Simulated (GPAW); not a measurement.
## Angle-resolved view of monolayer T-HfS2, strain +2 %

How far below the vacuum do the levels of monolayer T-HfS2, strain +2 % lie, and where along the normal do they sit? Spin–orbit coupling is left out of the bands unless a step names it.

Calculated with GPAW 26.7.0; DFT, PBEsol, PAW datasets of GPAW, plane waves, scalar-relativistic.

## (1) The starting structure

The cell holds 3 atoms: 2 S and 1 Hf. Its edges and angles: a = 3.712 Å, b = 3.712 Å, c = 17.859 Å, α = 90.0°, β = 90.0°, γ = 120.0°. It derives from HfS2. How the cell was made: sheets cut from a layered crystal; 1 sheet; biaxial strain (%): 2. Regions: L1, 1 atom (1 S); L2, 1 atom (1 Hf); L3, 1 atom (1 S). Vacuum lies along c.

As a file:

```xyz
3
Lattice="3.7125 0.0000 0.0000 -1.8562 3.2151 0.0000 0.0000 0.0000 17.8588" Properties=species:S:1:pos:R:3
S     0.0000    2.1434   10.3588
Hf    0.0000    0.0000    8.9294
S     1.8562    1.0717    7.5000
```

## (2) Relaxing the atoms

Levels and vacuum steps follow bond lengths, so the atoms are relaxed first.

File run.py:

```python
import json
import numpy as np
from ase import Atoms
from ase.parallel import paropen
from gpaw import GPAW, PW, FermiDirac, Mixer, MixerDif, setup_paths
from ase.constraints import FixAtoms
from ase.optimize import BFGS

setup_paths.insert(0, '.')
atoms = Atoms(['S', 'Hf', 'S'],
              cell=[[3.712457, 0.0, 0.0], [-1.856229, 3.215082, 0.0], [0.0, 0.0, 17.858806]],
              scaled_positions=[[0.333333, 0.666667, 0.580039], [0.0, 0.0, 0.5], [0.666667, 0.333333, 0.419961]],
              pbc=(True, True, True))
params = dict(mode=PW(420),
              xc='PBEsol',
              kpts={'size': (6, 6, 1), 'gamma': True},
              occupations=FermiDirac(0.02),
              nbands=-8,
              maxiter=200,
              txt='gs.txt',
              mixer=Mixer(0.05, 8, 80))
atoms.calc = calc = GPAW(**params)
opt = BFGS(atoms, trajectory='relax.traj', logfile='relax.log')
done = opt.run(fmax=0.03, steps=45)
atoms.get_potential_energy()
ef = calc.get_fermi_level()
nk, ns = len(calc.get_ibz_k_points()), calc.get_number_of_spins()
out = dict(free=atoms.get_potential_energy(force_consistent=True), ef=ef, nel=calc.get_number_of_electrons(), cell=atoms.cell[:], frac=atoms.get_scaled_positions(wrap=False),
           eig=[[calc.get_eigenvalues(k, s) for k in range(nk)] for s in range(ns)], forces=atoms.get_forces(apply_constraint=False), done=bool(done))
out['v'] = calc.get_electrostatic_potential().mean(axis=(0, 1))
with paropen('out.json', 'w') as f:
    json.dump(out, f, default=lambda a: a.tolist())
```

Started as:

```console
$ gpaw-setup -f PBEsol S > setup.log
$ gpaw-setup -f PBEsol Hf > setup.log
$ OMP_NUM_THREADS=1 mpirun -n 2 gpaw python run.py > run.log
```

Numbers of over 12 decimals in the logs are rounded to 6 here.

Log:

```text
__  _  _
 | _ |_)|_||  |
 |__||  | ||/\| - 26.7.0

units:  Angstrom and eV
cores:  2
OpenMP: True

Versions:

Paths:
        _gpaw.cpython-312-x86_64-linux-gnu.so

Git-hashes:

OMP_NUM_THREADS: 1

Environment variables:
  GPAW_CPUPY:          False
  GPAW_DEBUG:          False
  GPAW_MPI_BACKEND:    cgpaw
  GPAW_MPI_OPTIONS:    None
  GPAW_NO_C_EXTENSION: False
  GPAW_NO_GPU_MPI:     False
  GPAW_TRACE:          False
  GPAW_USE_GPUS:       False

Input parameters:
  mode=PW(ecut=420.0),
  kpts=MonkhorstPack(size=(6, 6, 1), gamma=True),
  maxiter=200,
  mixer=Pulay(name='pulay', nmaxold=8, beta=0.05, weight=80, sigma=0.015, g_ss=None),
  nbands=-8,
  occupations=Occupations(name='fermi-dirac', width=0.02, fixmagmom=False),
  xc=XC(name='PBEsol')

Diagonalizing LCAO Hamiltonian
Converting LCAO to pw mode

        S

       Hf
            S

Atoms  # Å, Bohr magnetons
|   | symbol |         x |        y |         z |    initial magnetic moments |
|---|--------|-----------|----------|-----------|-----------------------------|
| 0 |      S | -0.000002 | 2.143389 | 10.358804 | ( 0.0000,  0.0000,  0.0000) |
| 1 |     Hf |  0.000000 | 0.000000 |  8.929403 | ( 0.0000,  0.0000,  0.0000) |
| 2 |      S |  1.856230 | 1.071693 |  7.500002 | ( 0.0000,  0.0000,  0.0000) |

Unit cell  # Å
| periodic |         x |        y |         z |   lengths |     angles |
|----------|-----------|----------|-----------|-----------|------------|
|      yes |  3.712457 | 0.000000 |  0.000000 |  3.712457 |  90.000000 |
|      yes | -1.856229 | 3.215082 |  0.000000 |  3.712457 |  90.000000 |
|      yes |  0.000000 | 0.000000 | 17.858806 | 17.858806 | 120.000007 |

Number of symmetries: 2
Symmetry operations  # r_c * U_cc + t_c -> r_c
|   | kind |            matrix            |
|---|------|------------------------------|
| 0 |  E   |  1, 0, 0,  0, 1, 0,  0, 0, 1 |
| 1 |  i   | -1, 0, 0,  0,-1, 0,  0, 0,-1 |

BZ-sampling:
  Number of BZ points: 36
  Number of IBZ points: 20

  Monkhorst-Pack size: [6, 6, 1]
  Monkhorst-Pack shift: [0.083333, 0.083333, 0.0]

K-points  # in reciprocal-cell coordinates
|     |                                coordinates |     weight |
|-----|--------------------------------------------|------------|
|   0 | (  0.00000000,   0.00000000,   0.00000000) | 0.02777778 |
|   1 | (  0.00000000,   0.16666667,   0.00000000) | 0.05555556 |
|   2 | (  0.00000000,   0.33333333,   0.00000000) | 0.05555556 |
|   3 | (  0.00000000,   0.50000000,   0.00000000) | 0.02777778 |
|   4 | (  0.16666667,  -0.33333333,   0.00000000) | 0.05555556 |
|   5 | (  0.16666667,  -0.16666667,   0.00000000) | 0.05555556 |
|   6 | (  0.16666667,   0.00000000,   0.00000000) | 0.05555556 |
|   7 | (  0.16666667,   0.16666667,   0.00000000) | 0.05555556 |
|   8 | (  0.16666667,   0.33333333,   0.00000000) | 0.05555556 |
|   9 | (  0.16666667,   0.50000000,   0.00000000) | 0.05555556 |
| ... |                                            |            |
|  19 | (  0.50000000,   0.50000000,   0.00000000) | 0.02777778 |

Plane wave coefficients: 4177
Cutoff: 420.0 eV

Spin-components: 1 (collinear spins)
Bands:           20
Projectors:      16
Spin-degeneracy: 2
Datatype:        complex128

  Storage: CPU
  Wave functions: 26_720_000 bytes (13_360_000 per core)
  Projectors: 30_728_000 bytes (15_364_000 per core)

Parallelization:
  kpt:    2
  domain: 1
  band:   1

Density:
  Valence electrons: 24.0
  Components: 1
  Grid points: [18 18 90]
  Charge: 0.0  # |e|

Potential:
  Grid points: [18 18 90]

species:
  S:
    name:    Sulfur
    Z:       16.0
    valence: 6
    core:    10
    charge:  0.0  # [|e|]
    compensation charges:
      type: gauss
      rc: 0.24  # [Å]
      lmax: 2
    cutoffs:
      filter: 1.77  # [Å]
      core: 1.66  # [Å]
    projectors
    | kind |    occ | energy [eV] | rcut [Å] |
    |------|--------|-------------|----------|
    |   3s |  2.000 |     -17.192 |    0.974 |
    |   3p |  4.000 |      -6.978 |    0.979 |
    |    s |        |      10.020 |    0.974 |
    |    p |        |      20.234 |    0.979 |
    |    d |        |       0.000 |    0.900 |

    Using partial waves for S as LCAO basis

  Hf:
    name:    Hafnium
    Z:       72.0
    valence: 12
    core:    60
    charge:  0.0  # [|e|]
    compensation charges:
      type: gauss
      rc: 0.41  # [Å]
      lmax: 2
    cutoffs:
      filter: 2.36  # [Å]
      core: 4.02  # [Å]
    projectors
    | kind |    occ | energy [eV] | rcut [Å] |
    |------|--------|-------------|----------|
    |   5s |  2.000 |     -66.855 |    1.397 |
    |   6s |  2.000 |      -5.120 |    1.397 |
    |   5p |  6.000 |     -35.615 |    1.307 |
    |   6p |  0.000 |      -1.375 |    1.307 |
    |   5d |  2.000 |      -2.724 |    1.334 |
    |    d |        |      24.487 |    1.334 |

    Using partial waves for Hf as LCAO basis

Reference energy: -431442.773977  # eV

eigensolver:
  PPCG
  Converge bands: occupied
  niter=2

density mixing:
  Pulay-Mixer
  Linear mixing parameters: 0.05
  Old densities: 8
  Fourier metric: weight=80, sigma=0.015

occupation numbers:
  Fermi-Dirac:
    width: 0.0200  # eV

poisson solver:
  ecut: 3360.0  # eV

xc functional:
  name: PBEsol with 2 nearest neighbor stencil

Initialization done in: 2.767 s

convergence criteria:
- Maximum [total energy] change in last 3 cyles: 0.0005 eV / valence electron
- Maximum integral of absolute [dens]ity change: 0.0001 electrons / valence electron
- Maximum integral of absolute [eigenst]ate change: 4e-08 eV^2 / valence electron
maximum number of iterations: 200

SCF iterations
|iter     |     time |      energy | eigst |  dens |
|---------|----------|-------------|-------|-------|
|iter:   1|          |  -22.309609 | -0.09 |       |
|iter:   2|          |  -22.110009 | -1.60 | -1.01 |
|iter:   3|          |  -21.479995 | -1.34 | -1.06 |
|iter:   4|          |  -21.445016 | -2.30 | -1.37 |
|iter:   5|          |  -21.423084 | -2.09 | -1.46 |
|iter:   6|          |  -21.454782 | -2.41 | -1.71 |
|iter:   7|          |  -21.425117 | -2.77 | -1.84 |
|iter:   8|          |  -21.424723 | -3.83 | -2.60 |
|iter:   9|          |  -21.424024c| -3.98 | -2.68 |
|iter:  10|          |  -21.424028c| -4.84 | -3.31 |
|iter:  11|          |  -21.424014c| -5.46 | -3.43 |
|iter:  12|          |  -21.424014c| -6.10 | -4.22c|
|iter:  13|          |  -21.424014c| -6.61 | -4.44c|
|iter:  14|          |  -21.424014c| -7.05 | -4.69c|
|iter:  15|          |  -21.424014c| -7.53c| -5.36c|

Converged in 15 steps
SCF loop duration: 20.349 s (1.357 s/step)
Energy contributions relative to reference atoms: (reference = -431442.773977)

Energy contributions:
  Kinetic:          10.601606
  Coulomb:         -14.771607
  Zero:             -0.331694
  External:          0.000000
  Xc:              -16.922319
  Entropy:          -0.000000
  Spinorbit:         0.000000
  ----------------------------
  Free energy:     -21.424014
  Extrapolated:    -21.424014

dipole moment: (-6.756652, -11.702868, -0.000071)  # |e|*Ang

Fermi level: -2.190
Eigenvalues  # (at kpt = [0.000, 0.000, 0.000])
| band index |      eig [eV] | occ [0-2] |
|------------|---------------|-----------|
|          0 |       -64.792 |     2.000 |
|        ... |               |           |
|          4 |       -15.444 |     2.000 |
|          5 |       -14.082 |     2.000 |
|          6 |        -6.663 |     2.000 |
|          7 |        -5.440 |     2.000 |
|          8 |        -5.440 |     2.000 |
|          9 |        -3.553 |     2.000 |
|         10 |        -2.875 |     2.000 |
|         11 |        -2.875 |     2.000 |
|         12 |        -0.867 |     0.000 |
|         13 |        -0.867 |     0.000 |
|         14 |        -0.077 |     0.000 |
|         15 |         2.446 |     0.000 |
|         16 |         2.812 |     0.000 |
|         17 |         2.812 |     0.000 |
|         18 |         3.062 |     0.000 |
|         19 |         3.744 |     0.000 |

Gap: 1.382 eV
Transition (v -> c):
  (s=0, k=0, n=11, [0.00, 0.00, 0.00]) -> (s=0, k=19, n=12, [0.50, 0.50, 0.00])
Direct/indirect transitions are different
Direct gap: 2.008 eV
Transition at: (s=0, k=0, n=11, [0.00, 0.00, 0.00])

Forces  # eV/Ang
|        x |        y |        z |
|----------|----------|----------|
| -0.00001 |  0.00003 | -0.39612 |  # S    0
|  0.00000 |  0.00000 |  0.00000 |  # Hf   1
|  0.00001 | -0.00003 |  0.39612 |  # S    2

Force computation time: 0.114  # s

        S

       Hf
            S

Atoms  # Å, Bohr magnetons
|   | symbol |         x |        y |         z |    initial magnetic moments |
|---|--------|-----------|----------|-----------|-----------------------------|
| 0 |      S | -0.000002 | 2.143389 | 10.353145 | ( 0.0000,  0.0000,  0.0000) |
| 1 |     Hf |  0.000000 | 0.000000 |  8.929403 | ( 0.0000,  0.0000,  0.0000) |
| 2 |      S |  1.856230 | 1.071693 |  7.505661 | ( 0.0000,  0.0000,  0.0000) |

Unit cell  # Å
| periodic |         x |        y |         z |   lengths |     angles |
|----------|-----------|----------|-----------|-----------|------------|
|      yes |  3.712457 | 0.000000 |  0.000000 |  3.712457 |  90.000000 |
|      yes | -1.856229 | 3.215082 |  0.000000 |  3.712457 |  90.000000 |
|      yes |  0.000000 | 0.000000 | 17.858806 | 17.858806 | 120.000007 |

Initialization done in: 0.308 s

convergence criteria:
- Maximum [total energy] change in last 3 cyles: 0.0005 eV / valence electron
- Maximum integral of absolute [dens]ity change: 0.0001 electrons / valence electron
- Maximum integral of absolute [eigenst]ate change: 4e-08 eV^2 / valence electron
maximum number of iterations: 200

SCF iterations
|iter     |     time |      energy | eigst |  dens |
|---------|----------|-------------|-------|-------|
|iter:   1|          |  -21.430008c| -3.49 |       |
|iter:   2|          |  -21.429593c| -5.36 | -2.68 |
|iter:   3|          |  -21.428490c| -4.08 | -2.76 |
|iter:   4|          |  -21.428402c| -5.45 | -3.14 |
|iter:   5|          |  -21.428192c| -4.87 | -3.32 |
|iter:   6|          |  -21.428163c| -5.10 | -3.35 |
|iter:   7|          |  -21.428152c| -6.18 | -3.56 |
|iter:   8|          |  -21.428150c| -6.38 | -3.83 |
|iter:   9|          |  -21.428150c| -8.08c| -4.62c|

Converged in 9 steps
SCF loop duration: 12.040 s (1.338 s/step)
Energy contributions relative to reference atoms: (reference = -431442.773977)

Energy contributions:
  Kinetic:          11.189243
  Coulomb:         -15.259874
  Zero:             -0.332451
  External:          0.000000
  Xc:              -17.025068
  Entropy:          -0.000000
  Spinorbit:         0.000000
  ----------------------------
  Free energy:     -21.428150
  Extrapolated:    -21.428150

dipole moment: (-6.756389, -11.702412, -0.000259)  # |e|*Ang

Fermi level: -2.190
Eigenvalues  # (at kpt = [0.000, 0.000, 0.000])
| band index |      eig [eV] | occ [0-2] |
|------------|---------------|-----------|
|          0 |       -64.780 |     2.000 |
|        ... |               |           |
|          4 |       -15.458 |     2.000 |
|          5 |       -14.080 |     2.000 |
|          6 |        -6.663 |     2.000 |
|          7 |        -5.464 |     2.000 |
|          8 |        -5.464 |     2.000 |
|          9 |        -3.548 |     2.000 |
|         10 |        -2.879 |     2.000 |
|         11 |        -2.879 |     2.000 |
|         12 |        -0.869 |     0.000 |
|         13 |        -0.869 |     0.000 |
|         14 |        -0.062 |     0.000 |
|         15 |         2.460 |     0.000 |
|         16 |         2.841 |     0.000 |
|         17 |         2.841 |     0.000 |
|         18 |         3.061 |     0.000 |
|         19 |         3.660 |     0.000 |

Gap: 1.398 eV
Transition (v -> c):
  (s=0, k=0, n=11, [0.00, 0.00, 0.00]) -> (s=0, k=19, n=12, [0.50, 0.50, 0.00])
Direct/indirect transitions are different
Direct gap: 2.010 eV
Transition at: (s=0, k=0, n=11, [0.00, 0.00, 0.00])

Forces  # eV/Ang
|        x |        y |        z |
|----------|----------|----------|
|  0.00002 |  0.00001 | -0.33436 |  # S    0
|  0.00000 |  0.00000 |  0.00000 |  # Hf   1
| -0.00002 | -0.00001 |  0.33436 |  # S    2

Force computation time: 0.107  # s

        S

       Hf
            S

Atoms  # Å, Bohr magnetons
|   | symbol |         x |        y |         z |    initial magnetic moments |
|---|--------|-----------|----------|-----------|-----------------------------|
| 0 |      S | -0.000000 | 2.143390 | 10.322511 | ( 0.0000,  0.0000,  0.0000) |
| 1 |     Hf | -0.000000 | 0.000000 |  8.929403 | ( 0.0000,  0.0000,  0.0000) |
| 2 |      S |  1.856228 | 1.071692 |  7.536295 | ( 0.0000,  0.0000,  0.0000) |

Unit cell  # Å
| periodic |         x |        y |         z |   lengths |     angles |
|----------|-----------|----------|-----------|-----------|------------|
|      yes |  3.712457 | 0.000000 |  0.000000 |  3.712457 |  90.000000 |
|      yes | -1.856229 | 3.215082 |  0.000000 |  3.712457 |  90.000000 |
|      yes |  0.000000 | 0.000000 | 17.858806 | 17.858806 | 120.000007 |

Initialization done in: 0.284 s

convergence criteria:
- Maximum [total energy] change in last 3 cyles: 0.0005 eV / valence electron
- Maximum integral of absolute [dens]ity change: 0.0001 electrons / valence electron
- Maximum integral of absolute [eigenst]ate change: 4e-08 eV^2 / valence electron
maximum number of iterations: 200

SCF iterations
|iter     |     time |      energy | eigst |  dens |
|---------|----------|-------------|-------|-------|
|iter:   1|          |  -21.491116 | -2.02 |       |
|iter:   2|          |  -21.479489 | -3.87 | -1.96 |
|iter:   3|          |  -21.447674 | -2.58 | -2.04 |
|iter:   4|          |  -21.445682 | -4.03 | -2.42 |
|iter:   5|          |  -21.439710c| -3.46 | -2.57 |
|iter:   6|          |  -21.438572c| -3.99 | -2.64 |
|iter:   7|          |  -21.438561c| -5.55 | -3.14 |
|iter:   8|          |  -21.438513c| -5.27 | -3.14 |
|iter:   9|          |  -21.438512c| -6.57 | -3.74 |
|iter:  10|          |  -21.438512c| -7.16 | -3.94 |
|iter:  11|          |  -21.438511c| -7.67c| -4.32c|

Converged in 11 steps
SCF loop duration: 15.952 s (1.450 s/step)
Energy contributions relative to reference atoms: (reference = -431442.773977)

Energy contributions:
  Kinetic:          14.272127
  Coulomb:         -17.799905
  Zero:             -0.334692
  External:          0.000000
  Xc:              -17.576042
  Entropy:          -0.000000
  Spinorbit:         0.000000
  ----------------------------
  Free energy:     -21.438511
  Extrapolated:    -21.438511

dipole moment: (-6.754990, -11.699989, -0.000155)  # |e|*Ang

Fermi level: -1.835
Eigenvalues  # (at kpt = [0.000, 0.000, 0.000])
| band index |      eig [eV] | occ [0-2] |
|------------|---------------|-----------|
|          0 |       -64.716 |     2.000 |
|        ... |               |           |
|          4 |       -15.535 |     2.000 |
|          5 |       -14.068 |     2.000 |
|          6 |        -6.667 |     2.000 |
|          7 |        -5.592 |     2.000 |
|          8 |        -5.592 |     2.000 |
|          9 |        -3.523 |     2.000 |
|         10 |        -2.897 |     2.000 |
|         11 |        -2.897 |     2.000 |
|         12 |        -0.883 |     0.000 |
|         13 |        -0.883 |     0.000 |
|         14 |         0.024 |     0.000 |
|         15 |         2.531 |     0.000 |
|         16 |         2.996 |     0.000 |
|         17 |         2.996 |     0.000 |
|         18 |         3.063 |     0.000 |
|         19 |         3.456 |     0.000 |

Gap: 1.484 eV
Transition (v -> c):
  (s=0, k=0, n=11, [0.00, 0.00, 0.00]) -> (s=0, k=19, n=12, [0.50, 0.50, 0.00])
Direct/indirect transitions are different
Direct gap: 2.013 eV
Transition at: (s=0, k=0, n=11, [0.00, 0.00, 0.00])

Forces  # eV/Ang
|        x |        y |        z |
|----------|----------|----------|
| -0.00001 |  0.00001 | -0.00027 |  # S    0
|  0.00000 |  0.00000 |  0.00000 |  # Hf   1
|  0.00001 | -0.00001 |  0.00027 |  # S    2

Force computation time: 0.104  # s
```

Run time: 54 s. Hardware: 2 MPI ranks of Intel Xeon at 2.80GHz (Skylake/Cascade Lake), shared host.

Relaxation path:

```tsv
step	energy less that of the first step (eV)	largest force (eV/Å)
1	0.0000	0.3961
2	-0.0041	0.3344
3	-0.0145	0.0003
```

The atoms that moved most (Å):

```tsv
atom	dx	dy	dz	length
S1	0.000	0.000	-0.036	0.036
S3	0.000	0.000	0.036	0.036
```

The relaxed structure:

```xyz
3
Lattice="3.7125 0.0000 0.0000 -1.8562 3.2151 0.0000 0.0000 0.0000 17.8588" Properties=species:S:1:pos:R:3
S     0.0000    2.1434   10.3225
Hf    0.0000    0.0000    8.9294
S     1.8562    1.0717    7.5363
```

This step gave:

* free energy: -21.44 eV
* Fermi energy: -1.835 eV
* gap on the k-mesh: 1.484 eV
* ionisation potential, upper face: 6.538 eV
* upper vacuum level less the lowest empty level (Kohn–Sham affinity): 5.054 eV
* ionisation potential, lower face: 6.538 eV

The relaxation ends 4.8 meV an atom lower, with a reported largest force of 2.7e-4 eV/Å.

[end of part 1 of 2]

[Logs are printed without paths, hosts, clocks, repeated set-up lines and the standing remarks that a program may print on its own settings, such as how far it seeks lower states.]

[Hosts, paths, dates, database ids (printed as entryN), source tags and the programs' standing remarks are cut or masked in the printed files.]

[Maps of the electrostatic potential energy from the unnamed code leave out the sawtooth potential of an applied field or a dipole correction, so their vacuum need not be flat; work functions include it.]
